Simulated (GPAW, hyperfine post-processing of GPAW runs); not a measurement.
# Reading the 7Li spectrum of LiMnO2

Calculated values: DFT, revPBE+U, plane-wave PAW, GPAW setups, collinear spin, scalar-relativistic (GPAW), contact and point-dipole shifts scaled to 298 K with Θ = 0 K (a pure Curie law); spin-only moments, above the ordering temperature.

```cif
data_structure
_symmetry_space_group_name_H-M 'P 1'
_symmetry_Int_Tables_number 1
_cell_length_a 5.6197
_cell_length_b 3.0617
_cell_length_c 5.0198
_cell_angle_alpha 78.997
_cell_angle_beta 73.747
_cell_angle_gamma 62.686
_cell_volume 73.48
loop_
_atom_site_label
_atom_site_type_symbol
_atom_site_fract_x
_atom_site_fract_y
_atom_site_fract_z
_atom_site_occupancy
Mn1 Mn 0.00000 0.00000 0.00000 1
Mn2 Mn 0.50000 0.00000 0.00000 1
O3 O 0.13304 0.22842 0.23938 1
O4 O 0.63304 0.22842 0.23938 1
O5 O 0.36696 0.77158 0.76062 1
O6 O 0.86696 0.77158 0.76062 1
Li7 Li 0.25000 0.50000 0.50000 1
Li8 Li 0.75000 0.50000 0.50000 1
```

7Li MAS at 7.05 T (116.7 MHz), 30 kHz, 298 K; contact and dipolar shift alone, no orbital or quadrupolar part; lines under 1.5 % of the strongest are left out. NMR lines, with heights relative to the strongest:

```tsv
position (ppm)	intensity
-2037.7	2.5
-1780.5	7.9
-1523.4	25
-1266.3	69
-1009.1	100
-752.0	75
-494.8	56
-237.7	23
19.5	31
276.6	36
533.8	36
790.9	26
1048.1	22
1305.2	31
1562.3	23
1819.5	25
2076.6	16
2333.8	23
2590.9	26
2848.1	24
3105.2	17
3362.4	10
3619.5	4.6
3876.7	1.9
```

**Question.** Which lines are isotropic ones rather than spinning sidebands, and which Li atoms give them?

Sidebands are spaced by 257 ppm (the spinning rate over the resonance of 116.7 MHz). An isotropic line need not be the tallest: it is the area-weighted centre of its own family of sidebands, and the one that stays put when the rate is changed. Isotropic shifts: 277 ppm for atom 7 and the 1 atom equivalent to it (12 Mn through links of 87 to 91° (12) and 176° (6)), reduced anisotropy 3248 ppm.

The run (GPAW, SCF, revPBE+U, spin-polarised, LiMnO2, 8 atoms, k-mesh 4×7×4, cutoff 500 eV) took 69 s on 4 MPI ranks of Arm Neoverse V1, shared host.

[Logs are printed without paths, hosts, clocks, repeated set-up lines and the standing remarks that a program may print on its own settings, such as how far it seeks lower states.]

[Hosts, paths, dates, database ids (printed as entryN), source tags and the programs' standing remarks are cut or masked in the printed files.]
